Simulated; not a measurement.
# Charge state +1 of V_Ca-P_O in CaO (Fm-3m), part 3 of 3

Wanted: the geometry of V_Ca-P_O at charge +1 in CaO (Fm-3m), and the states that it brings. We take a cell of 32 host atoms with 1 site emptied and P put on another atom's site.

Plane-wave PAW DFT, PBEsol; relaxation and single points of a defect supercell at fixed charge in a uniform background.

So far. Step 2 (Relaxing the atoms, PBEsol): After 60 cycles the residual stands at 2.7e-4, against 0.18 at cycle 31 and a least value of 1.6e-4. The cap of 60 cycles in the input ended the loop. Step 3 (Relaxing the atoms): Among the atoms that came to bonding distance: O23–P17 1.74 Å (from 3.37); O26–P17 1.74 Å (from 3.37).

### 4. Single point on the relaxed structure

Level of this step: plane-wave PAW DFT, PBEsol; single point of a charged defect supercell on the structure relaxed with PBEsol.

This run also reports how far each state near the gap is spread.

File qp1.point/input.yaml:

```yaml
crystal:
  checkpoint: "../qp1.relax_smeared.run"
  host: checkpoint
total_charge: 1
basis:
  ecutwfc: 420
  xc_grid: 2
hamiltonian:
  xc: pbesol
kpoints:
  mp_grid: { grid: [1, 1, 1], shift: [0.25, 0.25, 0.25] }
scf:
  occupations: { method: fermi_dirac, width: 0.01 }
  max_iter: 60
output:
  forces: true
  eigenvalues: true
  charged_corrections:
    epsilon: 3.86
    static_epsilon: 15.74
    defect_position: [0.125, 0.375, 0.25]
  eigenstates: { localisation: true }
  populations: true
checkpoint:
  read: "../qp1.relax_smeared.run"
  write: "../qp1.point.run"
  compress: false
  write_wavefunctions: false
  write_every: 100000
```

Launch:

```bash
$ dft run input.yaml --threads 2 --pin off --max-ram 3768MiB --backend cpu --events-out ev --progress --plain --runs-dir out
```

Numbers of over 12 decimals in the logs are rounded to 6 here.

Log:

```text
[...]
Warning: the atoms were moved onto the symmetric positions of the space group found under crystal.symmetry.tolerance 1.0e-5 (fractional; [...]
Warning: checkpoint.read: the run can stay near the saved state's solution: 25 site(s) moved relative to the saved geometry (max |Δs| = 5.276e-6 fractional); [...]
crystal.checkpoint: the structure is that of <dir>, a `relax` run, at its step 18: its result, under pbesol at a charge of 1 e; 31 atoms read, 0 with a starting moment; crystal.structure_sha256 for this input is
[...]
Crystal: 31 atoms, lattice volume = 433.344 Å³
Basis set: ecut = 420 eV, 8391 PW (Γ), exchange–correlation on 120×120×120 points (8 copies of the dense FFT grid, shifted against one another)
Bands: 153, of which v1, the nominal top of the filled ones, is band 122 counted from 1 (121 counted from 0)
Symmetry: 2 space group operations
[...]
k-points: 1
[...]
iter 1 solved again at ethr=8.11e-7 eV; its pass at ethr=3.10e-3 eV (dr2=1.98e-3 eV) is discarded
SCF iter   1: F=—  HF=-36118.264773 eV  |F-HF|=—  |Δ(HF+E_count)|=         —  Δρ=3.63e-6  dr2=4.19e-8  ethr=8.11e-7  ⟨swp⟩=10.0  Hψ=1224  notcnv=0  defer=3
eigensolver tolerance schedule: the retry pair's looser diagonalisation over-reported the residual by 47281.84 of it (diagonalisation noise at an unbounded share of the residual, at the tolerance the schedule requests for it); [...]
[...]
SCF iter   2: F=—  HF=-36118.265586 eV  |F-HF|=—  |Δ(HF+E_count)|=   8.13e-4  Δρ=1.75e-6  dr2=9.57e-9  ethr=1.72e-11  ⟨swp⟩=18.0  Hψ=918  notcnv=0
SCF iter   3: F=-36118.265586 eV  HF=-36118.265586 eV  |F-HF|=1.19e-9  |Δ(HF+E_count)|=   1.73e-9  Δρ=9.75e-7  dr2=3.40e-9  ethr=3.92e-12  ⟨swp⟩=2.0  Hψ=396  notcnv=0
SCF 1 converged in 3 iterations: F = -36118.265586 eV  dr2 = 3.40e-9
[...]
SCF converged after 3 iterations
Free energy (F): -36118.265586 eV
[...]
Internal energy: -36118.265586 eV  (E = F + TS)
E sigma→0 (E₀):  -36118.265586 eV
Fermi energy:    10.525388 eV
[...]
--- Forces (eV/Å), atoms counted from 1 ---
  atom   1  Ca     0.00412566    -0.00303850    -0.00002126
  atom   2  Ca     0.00270844     0.00270844     0.00119605
  atom   3  Ca    -0.00288321    -0.00101580     0.00251295
  [... 2 atoms left out ...]
  atom   6  Ca    -0.00101580    -0.00288321     0.00251295
  [... 6 atoms left out ...]
  atom  13  Ca    -0.00303850     0.00412566    -0.00002126
  [... 3 atoms left out ...]
  atom  17  P      0.00110289     0.00110289    -0.00335141
  atom  18  O      0.00171379     0.00090688    -0.00097548
  [... 2 atoms left out ...]
  atom  21  O      0.00090688     0.00171379    -0.00097548
  [... 1 atom left out ...]
  atom  23  O      0.00295203     0.00630600     0.00170063
  [... 2 atoms left out ...]
  atom  26  O      0.00630600     0.00295203     0.00170063
  [... 5 atoms left out ...]
  max |Σ_I F_I| component: 5.60e-6 eV/Å
--- Charged-cell corrections in eV (Makov–Payne, q = +1.000 e, ε = 3.860 of the electrons, 15.740 with the ions) ---
[...]
E_corr1          = +0.711962  (monopole, q²α_M/2εL)
  F Makov-Payne    = n/a  (the rows are of the electrons' constant alone; dft place-levels tells what screens the charge)
[...]
--- Band table (eV) ---
[...]
--- Löwdin populations: 31 sites ---
  site symbol       q [e]
     0     Ca      8.3768
     1     Ca      8.3596
     2     Ca      8.3721
  [... 2 atoms left out ...]
     5     Ca      8.3721
  [... 6 atoms left out ...]
    12     Ca      8.3768
  [... 3 atoms left out ...]
    16      P      4.6376
    17      O      7.2951
  [... 2 atoms left out ...]
    20      O      7.2951
  [... 1 atom left out ...]
    22      O      6.9970
  [... 2 atoms left out ...]
    25      O      6.9970
  [... 5 atoms left out ...]
  spilling = 0.020623 (of n_electrons = 244.000000)
```

Elapsed: 15 s, on 2 threads of Arm Neoverse N1, shared host; peak memory 0.68 GiB; 28 s of CPU time.

From eigenstates.tsv, first k-point; energies on the run's zero. The participation number counts the atoms that a state is spread over, of 31; bands count from 0.

```csv
spin,band,energy (eV),occupation,participation,largest share on,share
both,116,6.917,2.00,8.8,O18,0.21
both,117,6.971,2.00,5.7,O18,0.28
both,118,6.973,2.00,4.6,O27,0.45
both,119,7.144,2.00,4.0,O18,0.35
both,120,7.580,2.00,5.8,O18,0.25
both,121,9.477,2.00,5.0,P17,0.41
both,122,11.573,0.00,11.6,Ca12,0.17
both,123,11.930,0.00,13.2,P17,0.20
both,124,12.030,0.00,17.3,P17,0.13
both,125,12.569,0.00,25.1,Ca5,0.06
both,126,12.603,0.00,23.8,Ca11,0.08
```

Under PBEsol at one point at (¼, ¼, ¼), the highest filled state is spread over 5 of 31 atoms, and the lowest empty one, 2.10 eV above it, is spread over 12 of 31 atoms.

Valence electrons by atom (Löwdin), nearest atoms first, with the excess over far atoms of the same element, which can also hold differences between inequivalent host sites (the log counts sites from 0):

```
atom  distance from the centre (Å)  electrons  excess
 P17                          0.99      4.638       -
 O23                          2.32      6.997  -0.302
 O26                          2.32      6.997  -0.302
Ca13                          2.77      8.377   0.026
 Ca1                          2.77      8.377   0.026
 Ca3                          2.82      8.372   0.021
 Ca6                          2.82      8.372   0.021
 O18                          2.83      7.295  -0.004
```

From the caveats of place-levels on the PBEsol run of this state at one point at (¼, ¼, ¼), each cut to its opening words:

- charge +1: how wide its charge is, is not read beside other atoms or cores, and a band state would take no correction
- charge +1: the far atoms show a dipole or second moment of the defect's charge, for which the correction takes or leaves out 0.29 eV: further moments aren't read, and the [...]
- charge +1: its displacements don't fall off away from the defect: farther atoms stand 0.038 Å off the host's places

### 5. Outcome

```
charge                                                                 : +1
total moment                                                           : none, the run has no spin polarisation
energy gained in the first finished relaxation of this state as set up : 10.04 eV, from the randomly displaced start
largest displacement from the ideal sites                              : 2.11 Å
atoms nearest to the centre                                            : P 0.99, O 2.32, O 2.32, Ca 2.77, Ca 2.77, Ca 2.82, Ca 2.82, O 2.83, O 2.83 Å
correction by place-levels, image charge and alignment (PBEsol)        : -0.21 eV
highest filled state at the first k-point                              : spread over 5 of 31 atoms
lowest empty state at the first k-point                                : 2.10 eV above it, spread over 12 of 31 atoms
```

What this shows: At charge +1 the cell relaxes by 10.04 eV from its start (a figure that depends in part on that start) in its first finished relaxation; after the last one (PBEsol) atoms stand up to 2.11 Å from the ideal sites; at the first k-point the highest filled state is spread over 5 of 31 atoms and the lowest empty one lies 2.10 eV above it. place-levels (PBEsol) holds charge +1 at 0 μB (lowest) and 2 μB (1.54 eV over the lowest), and puts (+1/0) at 3.22 eV (no change of the lowest state) above the valence top, with a gap of 3.54 eV. The energy fell by 10.036 eV from the randomly displaced start; against the sites as typed, P17 ends farthest off, by 2.11 Å, once the mean shift is taken out. Fixed occupations did not converge here, and a width of 0.01 eV did. What this leaves open: one k-point off the zone centre stands for the whole zone; the images are only 8.3 Å apart; PBEsol makes the gap too small and tends to spread out bound carriers.

[Logs are printed without paths, hosts, clocks, repeated set-up lines and the standing remarks that a program may print on its own settings, such as how far it seeks lower states.]

[Hosts, paths, dates, database ids (printed as entryN), source tags and the programs' standing remarks are cut or masked in the printed files.]

[A defect's name tells the site on which it was built; relaxed atoms can leave that site.]

[For some hosts the program warned that the k-mesh of the response run may be too coarse for force constants and the static dielectric constant; such warnings are not shown here.]
